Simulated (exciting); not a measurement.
# B K-edge absorption of BN, all-electron BSE, part 2 of 3

Aim: the B K absorption edge of BN with the electron–hole interaction treated explicitly, and what each term of the kernel does.

exciting sodium; X-ray absorption, core-level Bethe-Salpeter equation, exchange and statically screened direct term, Tamm-Dancoff, all-electron LAPW+lo PBE.

So far. Step 3 (A richer basis for the empty states): Against the first ground state the total energy moves by -2 meV an atom and the gap by 0.00 eV.

The database entry behind the starting cell has ideal inner coordinates that were not refined, so it need not match the best structure at ambient conditions.

### 4. Screening, kernels and BSE for B atom 3

The absorber has 4 N at 1.56 Å (tetrahedral, site symmetry 3m).

input.xml

```
<input>
  <title>BN</title>
  <structure speciespath="." autormt="false" epslat="1.0e-5">
    <crystal>
      <basevect>4.7923454512 0.0000000000 0.0000000000</basevect>
      <basevect>-2.3961727256 4.1502929044 0.0000000000</basevect>
      <basevect>0.0000000000 0.0000000000 7.9349599958</basevect>
    </crystal>
    <species speciesfile="N.xml" rmt="1.426">
      <atom coord="0.3333333333 0.6666666667 0.8750000000"/>
      <atom coord="0.6666666667 0.3333333333 0.3750000000"/>
    </species>
    <species speciesfile="B.xml" rmt="1.426">
      <atom coord="0.3333333333 0.6666666667 0.5000000000"/>
      <atom coord="0.6666666667 0.3333333333 0.0000000000"/>
    </species>
  </structure>
  <groundstate do="skip" xctype="GGA_PBE" ngridk="7 7 4" rgkmax="7" gmaxvr="15" nempty="8" swidth="0.001" maxscl="100" epsengy="1e-5"/>
  <xs xstype="BSE" ngridk="6 6 3" ngridq="6 6 3" vkloff="0.097 0.273 0.493" rgkmax="7" nempty="16" gqmax="3" lmaxapwwf="5" lmaxemat="2" broad="0.01654" tevout="true">
    <energywindow intv="6.112 7.729" points="440"/>
    <screening screentype="full" nempty="30"/>
    <BSE xas="true" xasspecies="2" xasatom="1" xasedge="K" bsetype="singlet" nstlxas="1 12"/>
    <qpointset>
      <qpoint>0 0 0</qpoint>
    </qpointset>
    <plan>
      <doonly task="xsgeneigvec"/>
      <doonly task="writepmatxs"/>
      <doonly task="scrgeneigvec"/>
      <doonly task="scrwritepmat"/>
      <doonly task="screen"/>
      <doonly task="scrcoulint"/>
      <doonly task="exccoulint"/>
    </plan>
  </xs>
</input>
```

input.xml for the last start (plan only)

```
  <plan>
    <doonly task="bse"/>
  </plan>
```

Command:

```console
$ OMP_NUM_THREADS=1 mpirun -n 2 exciting
$ OMP_NUM_THREADS=2 exciting
```

Numbers of over 12 decimals in the logs are rounded to 6 here.

The log of the run:

```text
| EXCITING SODIUM started for task xsgeneigvec ( 301)                          =
One-shot GS runs for BSE calculations
One-shot GS runs for k+qmt/2 grids
Info(xsgeneigvec): Generating eigenvectors for Q-point      1
Info(xsgeneigvec): Generation of eigenvectors finished
| EXCITING SODIUM started for task writepmatxs ( 320)                          =
Info(writepmatxs): Momentum matrix elements finished
| EXCITING SODIUM started for task scrgeneigvec ( 401)                         =
One-shot GS runs for BSE calculations
One-shot GS runs for k+qmt/2 grids
Info(xsgeneigvec): Generating eigenvectors for Q-point      1
Using screening GS parameters.
Info(xsgeneigvec): Generation of eigenvectors finished
| EXCITING SODIUM started for task scrwritepmat ( 420)                         =
Info(writepmatxs): Momentum matrix elements finished
Info(scrwritepmat): Momentum matrix elements for screening finished
| EXCITING SODIUM started for task screen ( 430)                               =
Info(screenlauncher): Calculating screening for unshifted q-grid.
Info(screenlauncher): Number of q points:      21
Info(screenlauncher): lowest (partially)  unoccupied state:      9
Info(screenlauncher): highest (partially) occupied state  :      8
Info(screenlauncher): number of occupied states considered:    8
Info(screenlauncher): number of unoccupied states considered:   31
Info(screenlauncher): Starting loop over q-points
Info(screenlauncher): Screening for unshifted q-grid finished
Info(screenlauncher): Screening finished
| EXCITING SODIUM started for task scrcoulint ( 440)                           =
Info(scrcoulintlauncher): Setting up screened Coulomb interaction matrix W.
Info(scrcoulintlauncher): Using momentum transfer vectors from list :   1 to  1
Info(scrcoulintlauncher): Calculating screened Coulomb interaction matrix W
Info(scrcoulintlauncher): Momentum transfer list index: iqmt=  1
Info(scrcoulintlauncher): Momentum transfer: vqmtl=   0.000   0.000   0.000
Info(scrcoulintlauncher): Calculating RR block of W
Info(scrcoulint): Inspecting occupations...
Info(setranges_modxs): Number of non-reduced k-points:      108
Info(setranges_modxs): Number of states considered:       25
Info(setranges_modxs): Number of (partially) occupied states:        2
Info(setranges_modxs): Highest (partially) occupied states:        8
Info(setranges_modxs): Number of (partially) unoccupied states:       17
Info(setranges_modxs): Lowest (partially) unoccupied states:        9
Info(scrcoulint): Selecting transitions...
Info(select_transitions): Inspecting transitions in the  band interval:
  lowest occupied state:   1
  highest occupied state:   2
  lowest unoccupied state:   9
  highest unoccupied state:  20
  Opening gap with a scissor of:      0.000/H      0.000/eV
Info(select_transitions): Number of participating transitions:    2592
Info(scrcoulint): Size of file SCCLI will be about     0.050520 GB
Info(scrcoulint): Using q-grid
Info(scrcoulint): Number of reduced q-points:     21
Info(scrcoulint): Number of non-reduced q-points:    108
Info(scrcoulint): Calculating W(G1,G2,qr) fourier coefficients
Info(scrcoulint): Calculating W matrix elements
Info(scrcoulintlauncher): Screened coulomb interaction finished for iqmt=   1
| EXCITING SODIUM started for task exccoulint ( 441)                           =
Info(exccoulintlauncher): Setting up exchange interaction matrix V.
Info(exccoulintlauncher): Using momentum transfer vectors from list :   1 to  1
Info(exccoulintlauncher):Calculating exchange interaction matrix V
Info(exccoulintlauncher): Momentum transfer list index: iqmt=  1
Info(exccoulintlauncher): Momentum transfer: vqmtl=   0.000   0.000   0.000
Info(exccoulintlauncher): Calculating RR block of V
Info(exccoulint): Inspecting occupations...
Info(setranges_modxs): Number of non-reduced k-points:      108
Info(setranges_modxs): Number of states considered:       25
Info(setranges_modxs): Number of (partially) occupied states:        2
Info(setranges_modxs): Highest (partially) occupied states:        8
Info(setranges_modxs): Number of (partially) unoccupied states:       17
Info(setranges_modxs): Lowest (partially) unoccupied states:        9
Info(exccoulint): Selecting transitions...
Info(select_transitions): Inspecting transitions in the  band interval:
  lowest occupied state:   1
  highest occupied state:   2
  lowest unoccupied state:   9
  highest unoccupied state:  20
  Opening gap with a scissor of:      0.000/H      0.000/eV
Info(select_transitions): Number of participating transitions:    2592
Info(exccoulint): Size of file EXCLI will be about     0.050520 GB
Info(exccoulint): Generating plane wave matrix elements for momentum transfer iqmt=   1
  Timing (in seconds)	   :     156.099
Info(exccoulint): Generating V matrix elements
Info(exccoulint): Zeroing Coulomb potential at G+qmt index:  1
Info(exccoulintlauncher): Exchange interaction finished for iqmt=   1
| EXCITING SODIUM started for task bse ( 445)                                  =
Info(bselauncher): Init time:    0.266378
Info(bselauncher): Setting up and diagonalizing BSE Hamiltonian.
Info(bselauncher): Using momentum transfer vectors from list :   1 to  1
Info(bselauncher): Distributing qmt-points over   1 processes.
Info(bselauncher): BSE type: singlet
Info(bselauncher): Momentum transfer list index: iqmt=  1
Info(bselauncher): Momentum transfer: vqmtl=   0.000   0.000   0.000
Info(bse): Inspecting occupations...
Info(setranges_modxs): Number of non-reduced k-points:      108
Info(setranges_modxs): Number of states considered:       25
Info(setranges_modxs): Number of (partially) occupied states:        2
Info(setranges_modxs): Highest (partially) occupied states:        8
Info(setranges_modxs): Number of (partially) unoccupied states:       17
Info(setranges_modxs): Lowest (partially) unoccupied states:        9
Info(select_transitions): Inspecting transitions in the  band interval:
  lowest occupied state:   1
  highest occupied state:   2
  lowest unoccupied state:   9
  highest unoccupied state:  20
  Opening gap with a scissor of:      0.000/H      0.000/eV
Info(select_transitions): Number of participating transitions:    2592
Info(bse): Selecting transitions...
Info(bse):bsegap (eV):   178.795262
Info(bse): Assembling BSE matrix
  RR/RA blocks of global BSE-Hamiltonian:
  Size of the Hamiltonian:    2592
  Number of k-points:     108
  Distributing matrix to   1 processes
  Local matrix shape   2592 x  2592
Info(bse): max local RAM needed for BSE matrices ~     0.100113 GB
Info(setup_bse_block): Setting up RR part of hamiltonian
Info(setup_bse_block): Singlet spin state
Info(bse): Diagonalizing RR Hamiltonian (TDA)
Info(bse): Invoking Lapack routine ZHEEVR
      2592 eigen solutions found in the interval:
         i1=       1 i2=    2592
Info(bse): Writing excition energies and oscillator strengths to text file.
Info(makespectrum_dist): Making spectrum using formula for coupling with time reversed AR basis.
Info(makespectrum_dist): Using formalism for vanishing momentum transfer.
Info(writederived): Writing quantities derived from the macroscopic dielectric function.
Info(bselauncher): Spectrum finished for iqmt=  1
Info(bselauncher): All done for BSE type singlet
```

Run time: 9.5 min. Hardware: 2 MPI ranks of Arm Neoverse V1, shared host.

Wall time by task: xsgeneigvec 9.1 s, writepmatxs 7.2 s, scrgeneigvec 8.9 s, scrwritepmat 3.1 s, screen 2.1 min, scrcoulint 3.9 min, exccoulint 2.6 min, bse 20 s.

The B K spectrum of B atom 3 (energy from the Kohn–Sham onset, core level to the lowest empty state found on the meshes used, 178.31 eV; the ground-state mesh sets it, and the shifted mesh has its lowest transition 0.49 eV above it; Im ε scaled to the maximum of the singlet run; cut below the end of the band set):

| E (eV) | isotropic | ε ⊥ c | ε ∥ c |
| --- | --- | --- | --- |
| -4.5 | 0.02 | 0.02 | 0.02 |
| -4.0 | 0.02 | 0.02 | 0.02 |
| -3.5 | 0.03 | 0.03 | 0.03 |
| -3.0 | 0.05 | 0.05 | 0.05 |
| -2.5 | 0.07 | 0.07 | 0.07 |
| -2.0 | 0.12 | 0.13 | 0.12 |
| -1.5 | 0.27 | 0.29 | 0.24 |
| -1.0 | 0.74 | 0.79 | 0.63 |
| -0.5 | 0.89 | 0.74 | 1.20 |
| 0.0 | 0.46 | 0.42 | 0.55 |
| 0.5 | 0.30 | 0.28 | 0.32 |
| 1.0 | 0.27 | 0.27 | 0.28 |
| 1.5 | 0.24 | 0.24 | 0.24 |
| 2.0 | 0.22 | 0.22 | 0.21 |
| 2.5 | 0.20 | 0.22 | 0.18 |
| 3.0 | 0.18 | 0.19 | 0.15 |
| 3.5 | 0.19 | 0.21 | 0.16 |
| 4.0 | 0.16 | 0.18 | 0.14 |
| 4.5 | 0.13 | 0.14 | 0.11 |
| 5.0 | 0.11 | 0.12 | 0.09 |
| 5.5 | 0.11 | 0.12 | 0.08 |
| 6.0 | 0.12 | 0.14 | 0.10 |
| 6.5 | 0.13 | 0.13 | 0.11 |
| 7.0 | 0.10 | 0.10 | 0.10 |
| 7.5 | 0.08 | 0.08 | 0.09 |
| 8.0 | 0.07 | 0.07 | 0.07 |
| 8.5 | 0.07 | 0.08 | 0.06 |
| 9.0 | 0.07 | 0.08 | 0.06 |
| 9.5 | 0.07 | 0.07 | 0.06 |
| 10.0 | 0.06 | 0.06 | 0.06 |
| 10.5 | 0.05 | 0.05 | 0.04 |
| 11.0 | 0.04 | 0.04 | 0.04 |
| 11.5 | 0.05 | 0.04 | 0.05 |
| 12.0 | 0.05 | 0.04 | 0.05 |
| 12.5 | 0.06 | 0.06 | 0.07 |
| 13.0 | 0.08 | 0.07 | 0.10 |
| 13.5 | 0.09 | 0.08 | 0.12 |

Maxima (height): -0.7 eV (1.00) and 3.6 eV (0.20).

The Hamiltonian has 2592 rows. The lowest groups of eigenvalues and the brightest ones, on the scale above (the program counts from the shifted mesh's onset, 0.49 eV higher). Core spinors bring spin-forbidden partners, so dark means forbidden by spin or by symmetry, and the shifted mesh splits states that symmetry would keep together:

| energy (eV) | states within 10 meV | relative strength |
| --- | --- | --- |
| -1.019 | 1 | dark |
| -1.001 | 1 | dark |
| -0.892 | 1 | dark |
| -0.799 | 1 | 0.77 |
| -0.782 | 1 | 0.77 |
| -0.562 | 1 | 1.00 |
| -0.039 | 2 | 0.062 |
| -0.002 | 2 | 0.063 |
| 0.019 | 1 | 0.095 |
| 3.627 | 1 | 0.042 |

### 5. Independent particles

Changes to input.xml since step 4:

```diff
@@ -21,3 +21,3 @@
     <screening screentype="full" nempty="30"/>
-    <BSE xas="true" xasspecies="2" xasatom="1" xasedge="K" bsetype="singlet" nstlxas="1 12"/>
+    <BSE xas="true" xasspecies="2" xasatom="1" xasedge="K" bsetype="IP" nstlxas="1 12"/>
     <qpointset>
@@ -26,9 +26,3 @@
     <plan>
-      <doonly task="xsgeneigvec"/>
-      <doonly task="writepmatxs"/>
-      <doonly task="scrgeneigvec"/>
-      <doonly task="scrwritepmat"/>
-      <doonly task="screen"/>
-      <doonly task="scrcoulint"/>
-      <doonly task="exccoulint"/>
+      <doonly task="bse"/>
     </plan>
```

Command:

```console
$ OMP_NUM_THREADS=2 exciting
```

The log of the run:

```text
| EXCITING SODIUM started for task bse ( 445)                                  =
Info(bselauncher): Init time:    0.268988
Info(bselauncher): Setting up and diagonalizing BSE Hamiltonian.
Info(bselauncher): Using momentum transfer vectors from list :   1 to  1
Info(bselauncher): Distributing qmt-points over   1 processes.
Info(bselauncher): BSE type: IP
Info(bselauncher): Momentum transfer list index: iqmt=  1
Info(bselauncher): Momentum transfer: vqmtl=   0.000   0.000   0.000
Info(bse): Inspecting occupations...
Info(setranges_modxs): Number of non-reduced k-points:      108
[...]
highest unoccupied state:  20
  Opening gap with a scissor of:      0.000/H      0.000/eV
Info(select_transitions): Number of participating transitions:    2592
Info(bse): Selecting transitions...
Info(bse):bsegap (eV):   178.795262
Info(bse): IP requested, nothing much to do
Info(bse): Writing excition energies and oscillator strengths to text file.
Info(makespectrum_dist): Making spectrum using formula for coupling with time reversed AR basis.
Info(makespectrum_dist): Using formalism for vanishing momentum transfer.
Info(writederived): Writing quantities derived from the macroscopic dielectric function.
Info(bselauncher): Spectrum finished for iqmt=  1
Info(bselauncher): All done for BSE type IP
```

Elapsed: 1.5 s, on 2 threads.

Maxima (height): 3.6 eV (0.22), 5.4 eV (0.30), 7.7 eV (0.27) and 10.8 eV (0.20). The spectrum differs from the singlet run by 96 % r.m.s. The highest maximum lies at 5.4 eV (0.30), against -0.7 eV (1.00).

### 6. Exchange alone

Changes to input.xml since step 5:

```diff
@@ -21,3 +21,3 @@
     <screening screentype="full" nempty="30"/>
-    <BSE xas="true" xasspecies="2" xasatom="1" xasedge="K" bsetype="IP" nstlxas="1 12"/>
+    <BSE xas="true" xasspecies="2" xasatom="1" xasedge="K" bsetype="RPA" nstlxas="1 12"/>
     <qpointset>
```

Command:

```console
$ OMP_NUM_THREADS=2 exciting
```

The log of the run:

```text
| EXCITING SODIUM started for task bse ( 445)                                  =
Info(bselauncher): Init time:    0.268438
Info(bselauncher): Setting up and diagonalizing BSE Hamiltonian.
Info(bselauncher): Using momentum transfer vectors from list :   1 to  1
Info(bselauncher): Distributing qmt-points over   1 processes.
Info(bselauncher): BSE type: RPA
Info(bselauncher): Momentum transfer list index: iqmt=  1
Info(bselauncher): Momentum transfer: vqmtl=   0.000   0.000   0.000
Info(bse): Inspecting occupations...
Info(setranges_modxs): Number of non-reduced k-points:      108
[...]
Info(setup_bse_block): Setting up RR part of hamiltonian
Info(setup_bse_block): Using RPA approximation
Info(bse): Diagonalizing RR Hamiltonian (TDA)
Info(bse): Invoking Lapack routine ZHEEVR
      2592 eigen solutions found in the interval:
         i1=       1 i2=    2592
Info(bse): Writing excition energies and oscillator strengths to text file.
Info(makespectrum_dist): Making spectrum using formula for coupling with time reversed AR basis.
Info(makespectrum_dist): Using formalism for vanishing momentum transfer.
Info(writederived): Writing quantities derived from the macroscopic dielectric function.
Info(bselauncher): Spectrum finished for iqmt=  1
Info(bselauncher): All done for BSE type RPA
```

The job ended after 20 s (2 threads).

Maxima (height): 3.7 eV (0.18), 5.6 eV (0.27), 7.8 eV (0.26) and 10.9 eV (0.21). The spectrum differs from the independent-particle run by 10 % r.m.s. The highest maximum lies at 5.6 eV (0.27), against 5.4 eV (0.30).

### 7. Broadening

Changed against the first singlet run: half width (eV) from 0.45 to 1.35.

Changes to input.xml since step 6:

```diff
@@ -18,6 +18,6 @@
   <groundstate do="skip" xctype="GGA_PBE" ngridk="7 7 4" rgkmax="7" gmaxvr="15" nempty="8" swidth="0.001" maxscl="100" epsengy="1e-5"/>
-  <xs xstype="BSE" ngridk="6 6 3" ngridq="6 6 3" vkloff="0.097 0.273 0.493" rgkmax="7" nempty="16" gqmax="3" lmaxapwwf="5" lmaxemat="2" broad="0.01654" tevout="true">
+  <xs xstype="BSE" ngridk="6 6 3" ngridq="6 6 3" vkloff="0.097 0.273 0.493" rgkmax="7" nempty="16" gqmax="3" lmaxapwwf="5" lmaxemat="2" broad="0.04961" tevout="true">
     <energywindow intv="6.112 7.729" points="440"/>
     <screening screentype="full" nempty="30"/>
-    <BSE xas="true" xasspecies="2" xasatom="1" xasedge="K" bsetype="RPA" nstlxas="1 12"/>
+    <BSE xas="true" xasspecies="2" xasatom="1" xasedge="K" bsetype="singlet" nstlxas="1 12"/>
     <qpointset>
```

Command:

```console
$ OMP_NUM_THREADS=2 exciting
```

The log of the run:

```text
| EXCITING SODIUM started for task bse ( 445)                                  =
Info(bselauncher): Init time:    0.268357
Info(bselauncher): Setting up and diagonalizing BSE Hamiltonian.
Info(bselauncher): Using momentum transfer vectors from list :   1 to  1
Info(bselauncher): Distributing qmt-points over   1 processes.
Info(bselauncher): BSE type: singlet
Info(bselauncher): Momentum transfer list index: iqmt=  1
Info(bselauncher): Momentum transfer: vqmtl=   0.000   0.000   0.000
Info(bse): Inspecting occupations...
[...]
Info(setup_bse_block): Setting up RR part of hamiltonian
Info(setup_bse_block): Singlet spin state
Info(bse): Diagonalizing RR Hamiltonian (TDA)
Info(bse): Invoking Lapack routine ZHEEVR
      2592 eigen solutions found in the interval:
         i1=       1 i2=    2592
Info(bse): Writing excition energies and oscillator strengths to text file.
Info(makespectrum_dist): Making spectrum using formula for coupling with time reversed AR basis.
Info(makespectrum_dist): Using formalism for vanishing momentum transfer.
Info(writederived): Writing quantities derived from the macroscopic dielectric function.
Info(bselauncher): Spectrum finished for iqmt=  1
Info(bselauncher): All done for BSE type singlet
```

Wall time 20 s (2 threads).

The spectrum differs from the singlet run by 43 % r.m.s. The highest maximum lies at -0.6 eV (0.41), against -0.7 eV (1.00). Only the width of each line changes; the area stays. A table step wider than the lines misses their tops.

| E (eV) | first run | this run |
| --- | --- | --- |
| -10.0 | 0.00 | 0.01 |
| -9.0 | 0.00 | 0.01 |
| -8.0 | 0.01 | 0.02 |
| -7.0 | 0.01 | 0.02 |
| -6.0 | 0.01 | 0.03 |
| -5.0 | 0.01 | 0.04 |
| -4.0 | 0.02 | 0.06 |
| -3.0 | 0.05 | 0.11 |
| -2.0 | 0.12 | 0.21 |
| -1.0 | 0.74 | 0.38 |
| 0.0 | 0.46 | 0.37 |
| 1.0 | 0.27 | 0.27 |
| 2.0 | 0.22 | 0.22 |
| 3.0 | 0.18 | 0.19 |
| 4.0 | 0.16 | 0.16 |
| 5.0 | 0.11 | 0.13 |
| 6.0 | 0.12 | 0.12 |
| 7.0 | 0.10 | 0.10 |
| 8.0 | 0.07 | 0.08 |
| 9.0 | 0.07 | 0.07 |
| 10.0 | 0.06 | 0.07 |
| 11.0 | 0.04 | 0.06 |
| 12.0 | 0.05 | 0.06 |
| 13.0 | 0.08 | 0.07 |

(Continued in part 3 of 3.)

[Banner, clock and machine lines of the logs are left out without a mark of their own.]

[Logs are printed without paths, hosts, clocks, repeated set-up lines and the standing remarks that a program may print on its own settings, such as how far it seeks lower states.]

[Hosts, paths, dates, database ids (printed as entryN), source tags and the programs' standing remarks are cut or masked in the printed files.]
